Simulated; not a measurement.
# Angle-resolved view of bilayer C3N4, part 2 of 4

Wanted: the bands by layer, the work function or ionisation potential, and valence spectra of bilayer C3N4.

DFT, LDA, plane-wave PAW, default files, scalar-relativistic.

So far, gap on the k-mesh (eV): step 2 (the crystal that the slab is cut from) 0.665.

### 3. Relaxing the atoms

System of this step: C3N4. The cell holds 28 atoms: 16 N and 12 C. Its edges and angles: a = 7.142 Å, b = 7.142 Å, c = 18.619 Å, α = 90.0°, β = 90.0°, γ = 120.0°. It derives from C3N4. How the cell was made: sheets cut from a layered crystal; 2 sheets. Regions: L1, 14 atoms (8 N and 6 C); L2, 14 atoms (8 N and 6 C). Vacuum lies along c.

The cut or typed positions aren't at rest, and spectra shift with geometry, so the relaxation comes first. A dispersion term is on, which sets the spacing of the sheets. Its parameters are those fitted for PBE, a rough choice beside LDA, which binds strongly by itself.

input.yaml reads:

```yaml
crystal:
  lattice:
    - [7.141649719, 0.0, 0.0]
    - [-3.570824859, 6.184850081, 0.0]
    - [0.0, 0.0, 18.619417]
  atoms:
    - { symbol: "N", position: [0.0, 0.0, 0.597194692] }
    - { symbol: "N", position: [0.327921667, 0.998064333, 0.597194692] }
    - { symbol: "N", position: [0.001935667, 0.329857333, 0.597194692] }
    - { symbol: "N", position: [0.670142667, 0.672078333, 0.597194692] }
    - { symbol: "N", position: [0.001935667, 0.672078333, 0.597194692] }
    - { symbol: "N", position: [0.327921667, 0.329857333, 0.597194692] }
    - { symbol: "N", position: [0.670142667, 0.998064333, 0.597194692] }
    - { symbol: "N", position: [0.666666667, 0.333333333, 0.597194692] }
    - { symbol: C, position: [0.112974667, 0.887025333, 0.597194692] }
    - { symbol: C, position: [0.112974667, 0.225949333, 0.597194692] }
    - { symbol: C, position: [0.774050667, 0.887025333, 0.597194692] }
    - { symbol: C, position: [0.786174667, 0.572349333, 0.597194692] }
    - { symbol: C, position: [0.427650667, 0.213825333, 0.597194692] }
    - { symbol: C, position: [0.786174667, 0.213825333, 0.597194692] }
    - { symbol: "N", position: [0.0, 0.0, 0.402805308] }
    - { symbol: "N", position: [0.327921667, 0.998064333, 0.402805308] }
    - { symbol: "N", position: [0.001935667, 0.329857333, 0.402805308] }
    - { symbol: "N", position: [0.670142667, 0.672078333, 0.402805308] }
    - { symbol: "N", position: [0.001935667, 0.672078333, 0.402805308] }
    - { symbol: "N", position: [0.327921667, 0.329857333, 0.402805308] }
    - { symbol: "N", position: [0.670142667, 0.998064333, 0.402805308] }
    - { symbol: "N", position: [0.666666667, 0.333333333, 0.402805308] }
    - { symbol: C, position: [0.112974667, 0.887025333, 0.402805308] }
    - { symbol: C, position: [0.112974667, 0.225949333, 0.402805308] }
    - { symbol: C, position: [0.774050667, 0.887025333, 0.402805308] }
    - { symbol: C, position: [0.786174667, 0.572349333, 0.402805308] }
    - { symbol: C, position: [0.427650667, 0.213825333, 0.402805308] }
    - { symbol: C, position: [0.786174667, 0.213825333, 0.402805308] }
kpoints:
  mp_grid: { grid: [3, 3, 1] }
scf:
  occupations: { method: fermi_dirac, width: 0.02 }
  n_extra_bands: 20
hamiltonian:
  xc: lda
  pseudopotentials: { kind: paw }
  dispersion: d3bj
output:
  forces: true
  write_potential: true
  volumetric_format: []
relax:
  f_tol: 0.03
  max_steps: 45
  cell: { fix: [c, alpha, beta] }
```

Run with:

```sh
$ dft run input.yaml --threads 4 --pin off --max-ram 14336MiB --backend cpu --events-out ev --progress --plain --runs-dir out
```

Numbers of over 12 decimals in the logs are rounded to 6 here.

The log of the run:

```text
Warning: the engine holds no damping parameters fitted to this dispersion correction and functional, so the run takes those fitted to pbe (hamiltonian.dispersion, under Limitations)
[...]
Crystal: 28 atoms, lattice volume = 822.420 Å³
Basis set: ecut = 420 eV, 15993 PW (Γ)
Bands: 84, of which v1, the nominal top of the filled ones, is band 64 counted from 1 (63 counted from 0)
Symmetry: 12 space group operations
[...]
k-points: 3 of 9 (time reversal used)
[...]
SCF iter   1: F=—  HF=-8893.113204 eV  |F-HF|=—  |Δ(HF+E_count)|=         —  Δρ=1.14e-2  dr2=1.28e0  ethr=1.77e-3  ⟨swp⟩=14.0  Hψ=1729  notcnv=0  defer=18
[...]
SCF iter   9: F=-8892.751969 eV  HF=-8892.751969 eV  |F-HF|=4.26e-8  |Δ(HF+E_count)|=   9.23e-8  Δρ=2.81e-6  dr2=5.61e-8  ethr=7.81e-11  ⟨swp⟩=8.7  Hψ=1574  notcnv=0
SCF 1 converged in 9 iterations: F = -8892.751969 eV  dr2 = 5.61e-8
[...]
relax step   1: F+E_penalty+E_count = -8892.75196931 eV  Δ(F+E_penalty+E_count) = +0.000e0 eV  max|allowed force component| = 7.321e-1 eV/Å  Δτ_max = 0.0000 Å  P = -3.112 GPa  Ω = 822.420 Å³  fix = [c, alpha, beta]  reactions: c -0.402 GPa  (9 SCF iters, dr2 threshold 1.00e-7 eV, accepted)
Crystal: 28 atoms, lattice volume = 805.876 Å³
Basis set: ecut = 420 eV, 15789 PW (Γ)
[...]
SCF iter   1: F=—  HF=-8895.182838 eV  |F-HF|=—  |Δ(HF+E_count)|=         —  Δρ=3.61e-2  dr2=6.51e0  ethr=3.10e-3  ⟨swp⟩=7.7  Hψ=1039  notcnv=0  defer=4
[...]
SCF iter   8: F=-8893.179901 eV  HF=-8893.179901 eV  |F-HF|=3.39e-8  |Δ(HF+E_count)|=   1.10e-6  Δρ=7.84e-6  dr2=4.61e-7  ethr=2.19e-9  ⟨swp⟩=10.3  Hψ=1886  notcnv=0
SCF 2 converged in 8 iterations: F = -8893.179901 eV  dr2 = 4.61e-7
[...]
relax step   2: F+E_penalty+E_count = -8893.17990113 eV  Δ(F+E_penalty+E_count) = -4.279e-1 eV  max|allowed force component| = 4.052e-1 eV/Å  Δτ_max = 0.1912 Å  P = -0.860 GPa  Ω = 805.876 Å³  energy of the carried Pulay correction = +3.354e-2 eV  fix = [c, alpha, beta]  reactions: c -0.018 GPa  (8 SCF iters, dr2 threshold 2.80e-6 eV, accepted)
Crystal: 28 atoms, lattice volume = 800.295 Å³
Basis set: ecut = 420 eV, 15621 PW (Γ)
iter 1 solved again at ethr=1.98e-5 eV; its pass at ethr=3.10e-3 eV (dr2=2.53e-2 eV) is discarded
[...]
SCF iter   6: F=-8893.220137 eV  HF=-8893.220138 eV  |F-HF|=5.85e-7  |Δ(HF+E_count)|=   3.15e-8  Δρ=1.00e-5  dr2=9.46e-7  ethr=2.19e-9  ⟨swp⟩=10.0  Hψ=1892  notcnv=0
SCF 3 converged in 6 iterations: F = -8893.220137 eV  dr2 = 9.46e-7
[...]
relax step   3: F+E_penalty+E_count = -8893.22013710 eV  Δ(F+E_penalty+E_count) = -4.024e-2 eV  max|allowed force component| = 2.307e-1 eV/Å  Δτ_max = 0.0081 Å  P = +0.049 GPa  Ω = 800.295 Å³  energy of the carried Pulay correction = +4.501e-2 eV  fix = [c, alpha, beta]  reactions: c -0.038 GPa  (6 SCF iters, dr2 threshold 2.80e-6 eV, accepted)
[...]
relax step   4: F+E_penalty+E_count = -8893.22237092 eV  Δ(F+E_penalty+E_count) = -2.234e-3 eV  max|allowed force component| = 1.113e-1 eV/Å  Δτ_max = 0.0252 Å  P = +0.093 GPa  Ω = 800.794 Å³  energy of the carried Pulay correction = +4.398e-2 eV  fix = [c, alpha, beta]  reactions: c +0.058 GPa  (6 SCF iters, dr2 threshold 2.80e-6 eV, accepted)
[...]
relax step   5: F+E_penalty+E_count = -8893.22367780 eV  Δ(F+E_penalty+E_count) = -1.307e-3 eV  max|allowed force component| = 5.568e-2 eV/Å  Δτ_max = 0.0186 Å  P = +0.012 GPa  Ω = 801.586 Å³  energy of the carried Pulay correction = +4.235e-2 eV  fix = [c, alpha, beta]  reactions: c -0.022 GPa  (6 SCF iters, dr2 threshold 7.74e-7 eV, accepted)
[...]
relax step   6: F+E_penalty+E_count = -8893.22407964 eV  Δ(F+E_penalty+E_count) = -4.018e-4 eV  max|allowed force component| = 3.416e-2 eV/Å  Δτ_max = 0.0041 Å  P = +0.023 GPa  Ω = 801.506 Å³  energy of the carried Pulay correction = +4.251e-2 eV  fix = [c, alpha, beta]  reactions: c -0.022 GPa  (5 SCF iters, dr2 threshold 1.94e-7 eV, accepted)
[...]
relax step   7: F+E_penalty+E_count = -8893.22461423 eV  Δ(F+E_penalty+E_count) = -5.346e-4 eV  max|allowed force component| = 1.511e-2 eV/Å  Δτ_max = 0.0075 Å  P = +0.004 GPa  Ω = 801.428 Å³  energy of the carried Pulay correction = +4.267e-2 eV  fix = [c, alpha, beta]  reactions: c -0.014 GPa  (6 SCF iters, dr2 threshold 7.29e-8 eV, accepted)
[...]
relax step   8: F+E_penalty+E_count = -8893.18975081 eV  Δ(F+E_penalty+E_count) = +3.486e-2 eV  max|allowed force component| = 1.548e-2 eV/Å  Δτ_max = 0.0000 Å  P = -0.061 GPa  Ω = 801.428 Å³  fix = [c, alpha, beta]  reactions: c -0.007 GPa  stress off target by 8.88e-2 GPa on what of the cell is left free  SCF on the basis re-selected at this cell (its energy is not comparable with the rows above)  (6 SCF iters)
[...]
relax step   9: F+E_penalty+E_count = -8893.19103649 eV  Δ(F+E_penalty+E_count) = -1.286e-3 eV  max|allowed force component| = 2.572e-3 eV/Å  Δτ_max = 0.0028 Å  P = -0.004 GPa  Ω = 800.855 Å³  energy of the carried Pulay correction = +1.057e-3 eV  fix = [c, alpha, beta]  reactions: c -0.006 GPa  (6 SCF iters, dr2 threshold 1.97e-8 eV, accepted)
[...]
SCF iter   1: F=—  HF=-8893.190033 eV  |F-HF|=—  |Δ(HF+E_count)|=         —  Δρ=4.33e-6  dr2=2.67e-8  ethr=9.35e-7  ⟨swp⟩=9.3  Hψ=2421  notcnv=0  defer=3
eigensolver tolerance schedule: the retry pair's looser diagonalisation over-reported the residual by 44840.56 of it (diagonalisation noise at an unbounded share of the residual, at the tolerance the schedule requests for it); recorded, not acted on — ethr = c·dr2/N_el stays at c = 1.0e-1
[...]
SCF iter   2: F=—  HF=-8893.190005 eV  |F-HF|=—  |Δ(HF+E_count)|=   2.77e-5  Δρ=2.64e-6  dr2=1.64e-8  ethr=2.09e-11  ⟨swp⟩=4.0  Hψ=782  notcnv=0  defer=2
[...]
SCF iter   5: F=-8893.190005 eV  HF=-8893.190005 eV  |F-HF|=1.93e-10  |Δ(HF+E_count)|=  2.11e-10  Δρ=1.11e-7  dr2=1.06e-10  ethr=1.00e-12  ⟨swp⟩=16.0  Hψ=1863  notcnv=0
SCF 10 converged in 5 iterations: F = -8893.190005 eV  dr2 = 1.06e-10
[...]
relax step  10: F+E_penalty+E_count = -8893.19000507 eV  Δ(F+E_penalty+E_count) = +1.031e-3 eV  max|allowed force component| = 2.590e-3 eV/Å  Δτ_max = 0.0000 Å  P = -0.005 GPa  Ω = 800.855 Å³  fix = [c, alpha, beta]  reactions: c -0.006 GPa  stress off target by 3.78e-3 GPa on what of the cell is left free  SCF on the basis re-selected at this cell (its energy is not comparable with the rows above)  (5 SCF iters)
[...]
WARN: The output density's exchange-correlation potential varies sharply where the density is thin. Do not read a vacuum level from v_tot or v_xc, or from such a field of the output density. On a cell that repeats whose density bears no net charge and no dipole along the vacuum's axis use v_es (v_loc + v_h of the components); under efield.dipole_correction with no amplitude use v_es + v_field, which holds any externa [...]
SCF converged after 5 iterations
Free energy (F): -8893.190005 eV
[...]
Internal energy: -8893.190005 eV  (E = F + TS)
E sigma→0 (E₀):  -8893.190005 eV
Entropy (-TS):   -0.000000 eV (-0.000 meV/atom)
Fermi energy:    -1.232548 eV
[...]
--- Forces (eV/Å), atoms counted from 1 ---
  atom   1  N      0.00000000    -0.00000000     0.00258961
  atom   2  N     -0.00016666     0.00014780     0.00161495
  atom   3  N     -0.00004466    -0.00021823     0.00161495
  atom   4  N      0.00021133     0.00007044     0.00161495
  atom   5  N     -0.00021133     0.00007044     0.00161495
  atom   6  N      0.00004466    -0.00021823     0.00161495
  atom   7  N      0.00016666     0.00014780     0.00161495
  atom   8  N      0.00000000    -0.00000000     0.00039415
  atom   9  C     -0.00026366     0.00015222    -0.00197797
  atom  10  C     -0.00000000    -0.00030444    -0.00197797
  atom  11  C      0.00026366     0.00015222    -0.00197797
  atom  12  C      0.00000000     0.00009039    -0.00219491
  atom  13  C     -0.00007828    -0.00004519    -0.00219491
  atom  14  C      0.00007828    -0.00004519    -0.00219491
  atom  15  N      0.00000000    -0.00000000    -0.00258961
  atom  16  N     -0.00016666     0.00014780    -0.00161495
  atom  17  N     -0.00004466    -0.00021823    -0.00161495
  atom  18  N      0.00021133     0.00007044    -0.00161495
  atom  19  N     -0.00021133     0.00007044    -0.00161495
  atom  20  N      0.00004466    -0.00021823    -0.00161495
  atom  21  N      0.00016666     0.00014780    -0.00161495
  atom  22  N      0.00000000    -0.00000000    -0.00039415
  atom  23  C     -0.00026366     0.00015222     0.00197797
  atom  24  C     -0.00000000    -0.00030444     0.00197797
  atom  25  C      0.00026366     0.00015222     0.00197797
  atom  26  C      0.00000000     0.00009039     0.00219491
  atom  27  C     -0.00007828    -0.00004519     0.00219491
  atom  28  C      0.00007828    -0.00004519     0.00219491
  max |Σ_I F_I| component: 1.53e-16 eV/Å
--- Stress (GPa, compression-positive) ---
       -0.003783      -0.000000       0.000000
        0.000000      -0.003783       0.000000
        0.000000       0.000000      -0.006171
  P = ⅓ Tr σ = -0.0046 GPa (-0.046 kbar)
--- Band table (eV) ---
  k-point 0: bands = [... 60 lower, -2.2280, -2.2280, -1.5872, -1.5065, 0.0980, 0.0980, 0.7477, 0.7477, ... 16 higher]
  k-point 1: bands = [... 60 lower, -2.6911, -2.5610, -1.6879, -1.6082, -0.6734, -0.0015, 0.1808, 0.7481, ... 16 higher]
  k-point 2: bands = [... 60 lower, -2.6670, -2.5446, -1.9038, -1.8182, -0.9458, -0.2909, -0.2821, 0.4821, ... 16 higher]
--- Relaxed structure (8 steps of the walk, 8 accepted, 2 SCFs on fresh bases) ---
  F+E_penalty+E_count = -8893.19000507 eV   max|allowed force component| = 2.590e-3 eV/Å   (the final SCF, on the basis selected at the relaxed cell)
  cell:  # Å, volume = 800.8550 Å³
    - [7.047395, -2.848652668148522e-10, 0.0]
    - [-3.523697, 6.103223, 0.0]
    - [0.0, 0.0, 18.619417]
  atoms:
    - { symbol: N, position: [-5.431613512275369e-18, -6.616697307005593e-18, 0.585757] }
    - { symbol: N, position: [0.328789, 0.998730, 0.587468] }
    - { symbol: N, position: [0.0012697, 0.330059, 0.587468] }
    - { symbol: N, position: [0.669941, 0.671211, 0.587468] }
    - { symbol: N, position: [0.0012697, 0.671211, 0.587468] }
    - { symbol: N, position: [0.328789, 0.330059, 0.587468] }
    - { symbol: N, position: [0.669941, 0.998730, 0.587468] }
    - { symbol: N, position: [0.666667, 0.333333, 0.587244] }
    - { symbol: C, position: [0.113315, 0.886685, 0.586881] }
    - { symbol: C, position: [0.113315, 0.226629, 0.586881] }
    - { symbol: C, position: [0.773371, 0.886685, 0.586881] }
    - { symbol: C, position: [0.785333, 0.570666, 0.587377] }
    - { symbol: C, position: [0.429334, 0.214667, 0.587377] }
    - { symbol: C, position: [0.785333, 0.214667, 0.587377] }
    - { symbol: N, position: [-5.431613512275369e-18, -6.616697307005593e-18, 0.414243] }
    - { symbol: N, position: [0.328789, 0.998730, 0.412532] }
    - { symbol: N, position: [0.0012697, 0.330059, 0.412532] }
    - { symbol: N, position: [0.669941, 0.671211, 0.412532] }
    - { symbol: N, position: [0.0012697, 0.671211, 0.412532] }
    - { symbol: N, position: [0.328789, 0.330059, 0.412532] }
    - { symbol: N, position: [0.669941, 0.998730, 0.412532] }
    - { symbol: N, position: [0.666667, 0.333333, 0.412756] }
    - { symbol: C, position: [0.113315, 0.886685, 0.413119] }
    - { symbol: C, position: [0.113315, 0.226629, 0.413119] }
    - { symbol: C, position: [0.773371, 0.886685, 0.413119] }
    - { symbol: C, position: [0.785333, 0.570666, 0.412623] }
    - { symbol: C, position: [0.429334, 0.214667, 0.412623] }
    - { symbol: C, position: [0.785333, 0.214667, 0.412623] }
```

Wall time 53 s (4 threads of Arm Neoverse V1, shared host); peak memory 1.1 GiB; 3.4 min of CPU time.

The steps of the relaxation:

```csv
step,energy less that of the first step (eV),largest force component (eV/Å),pressure (GPa),volume (Å³)
1,0.0000,0.7321,-3.11,822.42
2,-0.4279,0.4052,-0.86,805.88
3,-0.4682,0.2307,0.05,800.29
4,-0.4704,0.1113,0.09,800.79
5,-0.4717,0.0557,0.01,801.59
6,-0.4721,0.0342,0.02,801.51
7,-0.4726,0.0151,0.00,801.43
8*,-0.4378,0.0155,-0.06,801.43
9,-0.4391,0.0026,0.00,800.86
10*,-0.4380,0.0026,0.00,800.86
```

Relaxation steps marked * repeat the geometry before them on a plane-wave basis chosen anew for their cell, so energy and pressure can jump there.

The run keeps the 12 symmetry operations that it works with, so distortions that break them were not tested.

```csv
cell as run,before,after,change
a (Å),7.142,7.047,-1.3 %
b (Å),7.142,7.047,-1.3 %
```

The atoms that moved most (Å, along periodic axes as changes of fractional coordinates times the final cell, across vacuum about the mean position):

```csv
atom,dx,dy,dz,length
N1,0.000,0.000,-0.213,0.213
N15,0.000,0.000,0.213,0.213
C25,-0.004,-0.002,0.192,0.192
C24,0.000,0.004,0.192,0.192
C10,0.000,0.004,-0.192,0.192
C11,-0.004,-0.002,-0.192,0.192
C23,0.004,-0.002,0.192,0.192
C9,0.004,-0.002,-0.192,0.192
```

Final coordinates:

```xyz
28
Lattice="7.0474 0.0000 0.0000 -3.5237 6.1032 0.0000 0.0000 0.0000 18.6194" Properties=species:S:1:pos:R:3
N     0.0000    0.0000   10.9065
N    -1.2021    6.0955   10.9383
N    -1.1541    2.0144   10.9383
N     2.3562    4.0965   10.9383
N    -2.3562    4.0965   10.9383
N     1.1541    2.0144   10.9383
N     1.2021    6.0955   10.9383
N     3.5237    2.0344   10.9341
C    -2.3258    5.4116   10.9274
C     0.0000    1.3832   10.9274
C     2.3258    5.4116   10.9274
C     3.5237    3.4829   10.9366
C     2.2693    1.3102   10.9366
C     4.7781    1.3102   10.9366
N     0.0000    0.0000    7.7130
N    -1.2021    6.0955    7.6811
N    -1.1541    2.0144    7.6811
N     2.3562    4.0965    7.6811
N    -2.3562    4.0965    7.6811
N     1.1541    2.0144    7.6811
N     1.2021    6.0955    7.6811
N     3.5237    2.0344    7.6853
C    -2.3258    5.4116    7.6920
C     0.0000    1.3832    7.6920
C     2.3258    5.4116    7.6920
C     3.5237    3.4829    7.6828
C     2.2693    1.3102    7.6828
C     4.7781    1.3102    7.6828
```

A gap read on the k-mesh alone can miss the band edges.

This step gave:

```yaml
free_energy: -8893.1900 eV
fermi_energy: -1.233 eV
pressure: -0.004579 GPa
gap_on_the_k_mesh: 0.5607 eV
ionisation_potential_upper_face: 4.882 eV
upper_vacuum_level_less_the_lowest_empty_level_kohn_sham_affinity: 4.321 eV
ionisation_potential_lower_face: 4.882 eV
```

The relaxation ends with a largest force component of 0.0026 eV/Å.

[end of part 2 of 4]

[Logs are printed without paths, hosts, clocks, repeated set-up lines and the standing remarks that a program may print on its own settings, such as how far it seeks lower states.]

[Hosts, paths, dates, database ids (printed as entryN), source tags and the programs' standing remarks are cut or masked in the printed files.]

[Maps of the electrostatic potential energy from the program leave out the sawtooth potential of an applied field or a dipole correction, so their vacuum need not be flat; work functions include it.]
